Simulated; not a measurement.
# LiF (Griceite, Fm-3m) under uniaxial strain along [001], part 2 of 3

Wanted: the shifts of the zone-centre modes of LiF (Griceite, Fm-3m) with strain.

DFT LDA, scalar-relativistic, plane waves, PAW; PAW set soft_1.

So far. Step 4 (Tight relaxation): The forces vanish by symmetry and the pressure is -0.004 GPa, within the tolerances set. The cell now holds 7.46 Å³/atom.

## (5) Zone-centre response at rest

The modes at rest are the reference of the series, and the response to a field gives the dielectric tensor and the Born charges.

input.yaml

```yaml
crystal:
  lattice:
    - [0.0, 1.9536259226, 1.9536259226]
    - [1.9536259226, 0.0, 1.9536259226]
    - [1.9536259226, 1.9536259226, 0.0]
  atoms:
    - { symbol: Li, position: [0.0, 0.0, 0.0] }
    - { symbol: F, position: [0.5, 0.5, 0.5] }
kpoints:
  mp_grid: { grid: [12, 12, 12] }
hamiltonian:
  xc: lda
  pseudopotentials: { kind: paw, paw: { folder: soft_1 }, xc_functional: pbe }
scf:
  occupations: { method: fixed }
output:
  eigenvalues: true
phonons:
  method: dfpt
  dielectric: true
  rigid_motions: translations
```

Command:

```console
$ dft run input.yaml --threads 4 --pin off --max-ram 10240MiB --backend cpu --events-out ev --progress --plain --runs-dir out
```

Numbers of over 12 decimals in the logs are rounded to 6 here.

Output:

```text
[...]
Crystal: 2 atoms, lattice volume = 14.913 Å³
Basis set: ecut = 420 eV, 283 PW (Γ), exchange–correlation on 40×40×40 points (8 copies of the dense FFT grid, shifted against one another)
Bands: 9, of which v1, the nominal top of the filled ones, is band 5 counted from 1 (4 counted from 0)
Symmetry: 48 space group operations
k-points: 163 of 1728 (irreducible under 8 space group operations, time reversal used)
[...]
SCF iter   1: F=—  HF=-998.681856 eV  |F-HF|=—  |Δ(HF+E_count)|=         —  Δρ=6.36e-2  dr2=3.29e-1  ethr=3.10e-3  ⟨swp⟩=3.9  Hψ=7991  notcnv=0  defer=308
[...]
SCF iter   7: F=-998.702734 eV  HF=-998.702734 eV  |F-HF|=4.75e-11  |Δ(HF+E_count)|=  8.64e-10  Δρ=8.02e-7  dr2=7.51e-11  ethr=1.00e-12  ⟨swp⟩=4.5  Hψ=8067  notcnv=0
SCF 1 converged in 7 iterations: F = -998.702734 eV  dr2 = 7.51e-11
[...]
NSCF: frozen V_eff on 1 k-points
DFPT response loops at Γ: preconditioner auto → none (the input reference at scf.mixing.eps_inf says where Resta's filter doesn't serve); β = 0.50; Broyden in place of MSR1
SCF converged after 7 iterations
Free energy (F): -998.702734 eV
[...]
Internal energy: -998.702734 eV  (E = F + TS)
E sigma→0 (E₀):  -998.702734 eV
Fermi energy:    1.321645 eV
[...]
--- Band table (eV; the first three rows and the last of 163) ---
[...]
--- Phonons (Γ-DFPT): 2 representative perturbations + reference, on 163 of 1728 k-points (Σ response iterations 7) ---
  k mesh reduced under 8 symmetry operations, with k and −k counted as one. Each operation leaves every solved perturbation unchanged. A smaller set is not considered because the run solves the response to a homogeneous field
  ASR residual: 1.034e-4 → 0.000e0 eV/Å²; symmetrization residual: 2.615e-7 eV/Å²
  ASR residual per site (eV/Å²): 1.03e-4 1.26e-5
  Γ frequencies (cm⁻¹): 0.00 0.00 0.00 339.07 339.07 339.07
  ε∞ (high-frequency dielectric tensor):
        2.118122    -0.000000    -0.000000
       -0.000000     2.118122    -0.000000
        0.000000     0.000000     2.118122
  ε⁰ (static dielectric tensor: ions relaxed, cell fixed):
        8.226631     0.000000    -0.000000
        0.000000     8.226631    -0.000000
       -0.000000     0.000000     8.226631
  ε⁰ − ε∞ (ionic part):
        6.108509     0.000000    -0.000000
        0.000000     6.108509     0.000000
       -0.000000     0.000000     6.108509
  softest optical mode at Γ: 339.07 cm⁻¹; the repairs (sum rule, projections) moved no ω² at Γ by more than (2.03 cm⁻¹)²
  Born effective charges Z* (e; rows j = field, columns β = displacement):
    site 0:
         1.04014    0.00000    0.00000
        -0.00000    1.04014    0.00000
         0.00000    0.00000    1.04014
    site 1:
        -1.04014   -0.00000    0.00000
         0.00000   -1.04014   -0.00000
         0.00000   -0.00000   -1.04014
  Z* charge neutrality: 1.930e-6 e pre-enforcement
  k-mesh period / interband length: 33.2 Å / 0.79 Å = 42.03 at k = (0.0000, 0.0000, -0.5000), direct gap 11.140 eV — 14 or more, which is no proof of convergence
  optical modes at Γ without the LO–TO term, one row a degenerate level:
      ω (cm⁻¹)  modes    IR ((D/Å)²/amu)
        339.07      3            14.7310
  optical modes at Γ + LO–TO along q̂ = [1.0000, 0.0000, 0.0000]:
      ω (cm⁻¹)  modes    IR ((D/Å)²/amu)
        339.07      2             9.8207
        668.23      1             4.9103
  optical modes at Γ + LO–TO along q̂ = [0.0000, 1.0000, 0.0000]:
      ω (cm⁻¹)  modes    IR ((D/Å)²/amu)
        339.07      2             9.8207
        668.23      1             4.9103
  optical modes at Γ + LO–TO along q̂ = [0.0000, 0.0000, 1.0000]:
      ω (cm⁻¹)  modes    IR ((D/Å)²/amu)
        339.07      2             9.8207
        668.23      1             4.9103
```

The job ended after 4 s (4 threads of Arm Neoverse V1, shared host; peak memory 0.33 GiB; 13 s of CPU time).

Reading the cycles: dr2 is the Hartree energy of the density residual (eV), the measure of convergence; HF is the Harris–Foulkes estimate of the energy, which meets the free energy F at convergence.

Numbers from this step:

* sum-rule residual before enforcement: 1.03e-4 eV/Å²
* miss of the charge sum rule: 1.93e-6 e
* point group: m-3m
* highest optical mode at the zone centre (no LO-TO term): 339.1 cm⁻¹
* lowest optical zone-centre mode: 339.1 cm⁻¹
* mean high-frequency dielectric constant: 2.118
* largest Born charge (third of the trace): 1.040 e
* mean static dielectric constant: 8.227
* top of the zone-centre spectrum with the field: 668.2 cm⁻¹

Without the LO-TO term. Patterns of degenerate modes are one choice out of their space. The modes at Γ (shares of kinetic energy by element, %):

| mode | frequency (cm⁻¹) | symmetry | Li % | F % |
| --- | --- | --- | --- | --- |
| 1 | 0.0 | acoustic | 27 | 73 |
| 2 | 0.0 | acoustic | 27 | 73 |
| 3 | 0.0 | acoustic | 27 | 73 |
| 4 | 339.1 | T1u | 73 | 27 |
| 5 | 339.1 | T1u | 73 | 27 |
| 6 | 339.1 | T1u | 73 | 27 |

Displacements in mode 4 (339.1 cm⁻¹), the largest set to 1:
```
Li1  0.00  0.00  1.00
F2   0.00  0.00 -0.37
```

Optical modes at the zone centre, without and with the macroscopic field of the longitudinal modes; each column is sorted by frequency, so a row need not hold one and the same mode. Modes with and without the field, by row:

| rank among optical modes | no field (cm⁻¹) | q along (1, 0, 0) (cm⁻¹) |
| --- | --- | --- |
| 1 | 339.1 | 339.1 |
| 2 | 339.1 | 339.1 |
| 3 | 339.1 | 668.2 |

Born charge (rows field, columns displacement) (e), principal values of the symmetric part by kind of site:

| atom | atoms with these values | low | middle | high | mean |
| --- | --- | --- | --- | --- | --- |
| Li1 | 1 | 1.04 | 1.04 | 1.04 | 1.04 |
| F2 | 1 | -1.04 | -1.04 | -1.04 | -1.04 |

In full for Li1:

```
1.04 0.00 0.00
0.00 1.04 0.00
0.00 0.00 1.04
```

High-frequency dielectric tensor:

```
2.12 0.00 0.00
0.00 2.12 0.00
0.00 0.00 2.12
```

Static dielectric tensor (ions relaxed, fixed cell):

```
8.23 0.00 0.00
0.00 8.23 0.00
0.00 0.00 8.23
```

Transverse modes. Infrared lines, with heights relative to the strongest:

| position (cm⁻¹) | label | relative intensity |
| --- | --- | --- |
| 339 | T1u | 100 |

Before it was imposed, the acoustic sum rule was missed by 1.0e-4 eV/Å² and the charge sum rule by 1.9e-6 e. Small misses are needed for a sound result but don't prove that mesh and cutoff are converged. The lowest optical mode is real, 339 cm⁻¹.

## (6) Relaxation of a member: uniaxial strain of +4 % along [001]

The cell takes a uniaxial strain of +4 % along [001]. The strained length and the angles are held, while the rest of the cell and the atoms relax.

input.yaml, the sections that differ from step 5:

```yaml
crystal:
  lattice:
    - [0.0, 1.9403362889, 2.0317709594]
    - [1.9403362889, 0.0, 2.0317709594]
    - [1.9403362889, 1.9403362889, 0.0]
  atoms:
    - { symbol: Li, position: [0.0, 0.0, 0.0] }
    - { symbol: F, position: [0.5, 0.5, 0.5] }
  conventional_axes: [[-1, 1, 1], [1, -1, 1], [1, 1, -1]]
output:
  forces: true
  stress: true
  eigenvalues: true
relax:
  adjacent_minimum: "off"
  f_tol: 0.001
  max_steps: 60
  cell: { stress_tol: 0.01, fix: [c, angles] }
# kpoints, hamiltonian, scf: as in step 5
# phonons: removed
```

Output:

```text
[...]
Crystal: 2 atoms, lattice volume = 15.299 Å³
Basis set: ecut = 420 eV, 299 PW (Γ)
Bands: 9, of which v1, the nominal top of the filled ones, is band 5 counted from 1 (4 counted from 0)
Symmetry: 16 space group operations
[...]
k-points: 163 of 1728
[...]
P = ⅓ Tr σ = -1.4109 GPa (-14.109 kbar)
--- Band table (eV; the first three rows and the last of 163) ---
[...]
--- Relaxed structure (4 steps of the walk, 4 accepted, 2 SCFs on fresh bases) ---
[...]
cell:  # Å, volume = 15.2354 Å³
    - [0.0, 1.936311, 2.0317709594]
    - [1.936311, 0, 2.0317709594]
    - [1.936311, 1.936311, 0]
  atoms:
    - { symbol: Li, position: [0, 0, 0] }
    - { symbol: F, position: [0.5, 0.5, 0.500000] }
[key lines of the parts left out:]
SCF converged after 5 iterations
Free energy (F): -998.694302 eV
Fermi energy:    1.193153 eV
```

It took 3.1 s on 4 threads; peak memory 0.29 GiB.

Step by step:

| step | energy less that of the first step (eV) | largest force component (eV/Å) | pressure (GPa) | volume (Å³) |
| --- | --- | --- | --- | --- |
| 1 | 0.0000 | 0.0000 | -1.77 | 15.30 |
| 2 | -0.0001 | 0.0000 | -1.68 | 15.28 |
| 3 | -0.0003 | 0.0000 | -1.41 | 15.24 |
| 4* | -0.0001 | 0.0000 | -1.44 | 15.24 |
| 5 | -0.0001 | 0.0000 | -1.41 | 15.24 |
| 6* | -0.0001 | 0.0000 | -1.41 | 15.24 |

Relaxation steps marked * repeat the geometry before them on a plane-wave basis chosen anew for their cell, so energy and pressure can jump there.

The run keeps the 16 symmetry operations that it works with, so distortions that break them were not tested.

| conventional cell, symmetrised | before | after | change |
| --- | --- | --- | --- |
| a (Å) | 2.744 | 2.738 | -0.2 % |
| b (Å) | 2.744 | 2.738 | -0.2 % |
| c (Å) | 4.064 | 4.064 | -0.0 % |
| volume (Å³/atom) | 7.65 | 7.62 | -0.4 % |

Final coordinates:

```xyz
2
Lattice="0.0000 1.9363 2.0318 1.9363 0.0000 2.0318 1.9363 1.9363 0.0000" Properties=species:S:1:pos:R:3 pbc="T T T"
Li    0.0000    0.0000    0.0000
F     1.9363    1.9363    2.0318
```

Numbers from this step:

```
pressure          : -1.411 GPa
gap on the k-mesh : 9.415 eV
volume per atom   : 7.618 Å³
```

The forces vanish by symmetry.

The cell shrank by 0.4 % in volume.

## (7) Modes of this member: uniaxial strain of +4 % along [001]

The zone-centre modes follow for uniaxial strain of +4 % along [001], with the response to a field.

input.yaml, the sections that differ from step 6:

```yaml
crystal:
  lattice:
    - [0.0, 1.9363107824, 2.0317709594]
    - [1.9363107824, 0.0, 2.0317709594]
    - [1.9363107824, 1.9363107824, 0.0]
  atoms:
    - { symbol: Li, position: [0.0, 0.0, 0.0] }
    - { symbol: F, position: [0.5, 0.5, 0.5] }
output:
  eigenvalues: true
phonons:
  method: dfpt
  dielectric: true
  rigid_motions: translations
# kpoints, hamiltonian, scf: as in step 6
# relax: removed
```

Output:

```text
[...]
Crystal: 2 atoms, lattice volume = 15.235 Å³
Basis set: ecut = 420 eV, 299 PW (Γ), exchange–correlation on 40×40×40 points (8 copies of the dense FFT grid, shifted against one another)
Bands: 9, of which v1, the nominal top of the filled ones, is band 5 counted from 1 (4 counted from 0)
Symmetry: 16 space group operations
k-points: 476 of 1728 (irreducible under 2 space group operations, time reversal used)
[...]
SCF iter   1: F=—  HF=-998.675709 eV  |F-HF|=—  |Δ(HF+E_count)|=         —  Δρ=6.35e-2  dr2=3.39e-1  ethr=3.10e-3  ⟨swp⟩=4.0  Hψ=23393  notcnv=0  defer=913
[...]
SCF iter   7: F=-998.694303 eV  HF=-998.694303 eV  |F-HF|=3.85e-11  |Δ(HF+E_count)|=  6.95e-10  Δρ=7.84e-7  dr2=7.28e-11  ethr=1.00e-12  ⟨swp⟩=4.7  Hψ=23410  notcnv=0
SCF 1 converged in 7 iterations: F = -998.694303 eV  dr2 = 7.28e-11
[...]
SCF converged after 7 iterations
Free energy (F): -998.694303 eV
[...]
Internal energy: -998.694303 eV  (E = F + TS)
E sigma→0 (E₀):  -998.694303 eV
Fermi energy:    1.193141 eV
[...]
--- Band table (eV; the first three rows and the last of 476) ---
[...]
ASR residual: 9.034e-5 → 0.000e0 eV/Å²; symmetrization residual: 2.521e-7 eV/Å²
  ASR residual per site (eV/Å²): 9.03e-5 4.45e-5
  Γ frequencies (cm⁻¹): 0.00 0.00 0.00 211.49 370.85 370.85
  ε∞ (high-frequency dielectric tensor):
        2.101531     0.000000     0.000000
        0.000000     2.101531     0.000000
        0.000000     0.000000     2.129457
  ε⁰ (static dielectric tensor: ions relaxed, cell fixed):
        7.122334     0.000000     0.000000
        0.000000     7.122334     0.000000
        0.000000     0.000000    17.527980
  ε⁰ − ε∞ (ionic part):
        5.020803     0.000000     0.000000
        0.000000     5.020803     0.000000
        0.000000     0.000000    15.398523
[...]
Born effective charges Z* (e; rows j = field, columns β = displacement):
    site 0:
         1.04249    0.00000    0.00000
         0.00000    1.04249    0.00000
         0.00000    0.00000    1.04117
    site 1:
        -1.04249    0.00000    0.00000
         0.00000   -1.04249    0.00000
         0.00000    0.00000   -1.04117
  Z* charge neutrality: 2.426e-6 e pre-enforcement
[...]
optical modes at Γ without the LO–TO term, one row a degenerate level:
      ω (cm⁻¹)  modes    IR ((D/Å)²/amu)
        211.49      1             4.9200
        370.85      2             9.8652
  optical modes at Γ + LO–TO along q̂ = [1.0000, 0.0000, 0.0000]:
      ω (cm⁻¹)  modes    IR ((D/Å)²/amu)
        211.49      1             4.9200
        370.85      1             4.9326
        682.73      1             4.9326
  optical modes at Γ + LO–TO along q̂ = [0.0000, 1.0000, 0.0000]:
      ω (cm⁻¹)  modes    IR ((D/Å)²/amu)
        211.49      1             4.9200
        370.85      1             4.9326
        682.73      1             4.9326
  optical modes at Γ + LO–TO along q̂ = [0.0000, 0.0000, 1.0000]:
      ω (cm⁻¹)  modes    IR ((D/Å)²/amu)
        370.85      2             9.8652
        606.78      1             4.9200
```

It took 10 s on 4 threads; peak memory 0.47 GiB; 37 s of CPU time.

This step gave:

```
sum-rule residual before enforcement                    : 9.03e-5 eV/Å²
miss of the charge sum rule                             : 2.43e-6 e
point group                                             : 4/mmm
highest optical mode at the zone centre (no LO-TO term) : 370.9 cm⁻¹
lowest optical zone-centre mode                         : 211.5 cm⁻¹
mean high-frequency dielectric constant                 : 2.111
largest Born charge (third of the trace)                : 1.042 e
mean static dielectric constant                         : 10.59
top of the zone-centre spectrum with the field          : 682.7 cm⁻¹
```

Without the LO-TO term. Patterns of degenerate modes are one choice out of their space. Modes at Γ, with each element's share of the kinetic energy:

| mode | frequency (cm⁻¹) | symmetry | Li % | F % |
| --- | --- | --- | --- | --- |
| 1 | 0.0 | acoustic | 27 | 73 |
| 2 | 0.0 | acoustic | 27 | 73 |
| 3 | 0.0 | acoustic | 27 | 73 |
| 4 | 211.5 | A2u | 73 | 27 |
| 5 | 370.9 | Eu | 73 | 27 |
| 6 | 370.9 | Eu | 73 | 27 |

Displacements in mode 4 (211.5 cm⁻¹), the largest set to 1:
```
Li1  0.00  0.00  1.00
F2   0.00  0.00 -0.37
```

Displacements in mode 5 (370.9 cm⁻¹), the largest set to 1:
```
Li1  0.00  1.00  0.00
F2   0.00 -0.37  0.00
```

Transverse modes. Lines of the infrared spectrum (strongest = 100):

| position (cm⁻¹) | label | relative intensity |
| --- | --- | --- |
| 212 | A2u | 50 |
| 371 | Eu | 100 |

Without the LO-TO term the lowest optical mode is real, 211 cm⁻¹, and the highest lies at 370.9 cm⁻¹.

For the highest optical mode at the zone centre (no LO-TO term), step 5 gave 339 cm⁻¹; this run, with strain 4 %, gives 371 cm⁻¹ (+9 %).

## (8) A member of the series: uniaxial strain of -4 % along [001]

The cell takes a uniaxial strain of -4 % along [001]. The strained length and the angles are held, while the rest of the cell and the atoms relax.

input.yaml, the sections that differ from step 7:

```yaml
crystal:
  lattice:
    - [0.0, 1.9688939267, 1.8754808857]
    - [1.9688939267, 0.0, 1.8754808857]
    - [1.9688939267, 1.9688939267, 0.0]
  atoms:
    - { symbol: Li, position: [0.0, 0.0, 0.0] }
    - { symbol: F, position: [0.5, 0.5, 0.5] }
  conventional_axes: [[-1, 1, 1], [1, -1, 1], [1, 1, -1]]
output:
  forces: true
  stress: true
  eigenvalues: true
relax:
  adjacent_minimum: "off"
  f_tol: 0.001
  max_steps: 60
  cell: { stress_tol: 0.01, fix: [c, angles] }
# kpoints, hamiltonian, scf: as in step 7
# phonons: removed
```

Output:

```text
[...]
Crystal: 2 atoms, lattice volume = 14.541 Å³
Basis set: ecut = 420 eV, 275 PW (Γ)
Bands: 9, of which v1, the nominal top of the filled ones, is band 5 counted from 1 (4 counted from 0)
Symmetry: 16 space group operations
[...]
k-points: 163 of 1728
[...]
P = ⅓ Tr σ = 2.2774 GPa (22.774 kbar)
--- Band table (eV; the first three rows and the last of 163) ---
[...]
--- Relaxed structure (4 steps of the walk, 4 accepted, 2 SCFs on fresh bases) ---
[...]
cell:  # Å, volume = 14.6244 Å³
    - [0.0, 1.974548, 1.8754808857]
    - [1.974548, 0, 1.8754808857]
    - [1.974548, 1.974548, 0]
  atoms:
    - { symbol: Li, position: [0, 0, 0] }
    - { symbol: F, position: [0.5, 0.5, 0.500000] }
[key lines of the parts left out:]
SCF converged after 5 iterations
Free energy (F): -998.690863 eV
Fermi energy:    1.541318 eV
```

Wall time 3 s (4 threads); peak memory 0.29 GiB; 10 s of CPU time.

Relaxation path:

| step | energy less that of the first step (eV) | largest force component (eV/Å) | pressure (GPa) | volume (Å³) |
| --- | --- | --- | --- | --- |
| 1 | 0.0000 | 0.0000 | 2.78 | 14.54 |
| 2 | 0.0000 | 0.0000 | 2.65 | 14.56 |
| 3 | 0.0002 | 0.0000 | 2.28 | 14.62 |
| 4* | -0.0002 | 0.0000 | 2.33 | 14.62 |
| 5 | -0.0001 | 0.0000 | 2.28 | 14.62 |
| 6* | -0.0002 | 0.0000 | 2.28 | 14.62 |

Relaxation steps marked * repeat the geometry before them on a plane-wave basis chosen anew for their cell, so energy and pressure can jump there.

Forces are held to the 16 operations that the run works with; a distortion that breaks them can't arise in this run.

| conventional cell, symmetrised | before | after | change |
| --- | --- | --- | --- |
| a (Å) | 2.784 | 2.792 | +0.3 % |
| b (Å) | 2.784 | 2.792 | +0.3 % |
| c (Å) | 3.751 | 3.751 | +0.0 % |
| volume (Å³/atom) | 7.27 | 7.31 | +0.6 % |

Final coordinates:

```cif
data_structure
_symmetry_space_group_name_H-M 'P 1'
_symmetry_Int_Tables_number 1
_cell_length_a 2.7233
_cell_length_b 2.7233
_cell_length_c 2.7924
_cell_angle_alpha 59.156
_cell_angle_beta 59.156
_cell_angle_gamma 61.687
_cell_volume 14.62
loop_
_atom_site_label
_atom_site_type_symbol
_atom_site_fract_x
_atom_site_fract_y
_atom_site_fract_z
_atom_site_occupancy
Li1 Li 0.00000 0.00000 0.00000 1
F2 F 0.50000 0.50000 0.50000 1
```

Numbers from this step:

```yaml
pressure: 2.277 GPa
gap_on_the_k_mesh: 9.842 eV
volume_per_atom: 7.312 Å³
```

The forces vanish by symmetry.

(Part 2 of 3 ends here.)

[Logs are printed without paths, hosts, clocks, repeated set-up lines and the standing remarks that a program may print on its own settings, such as how far it seeks lower states.]

[Hosts, paths, dates, database ids (printed as entryN), source tags and the programs' standing remarks are cut or masked in the printed files.]
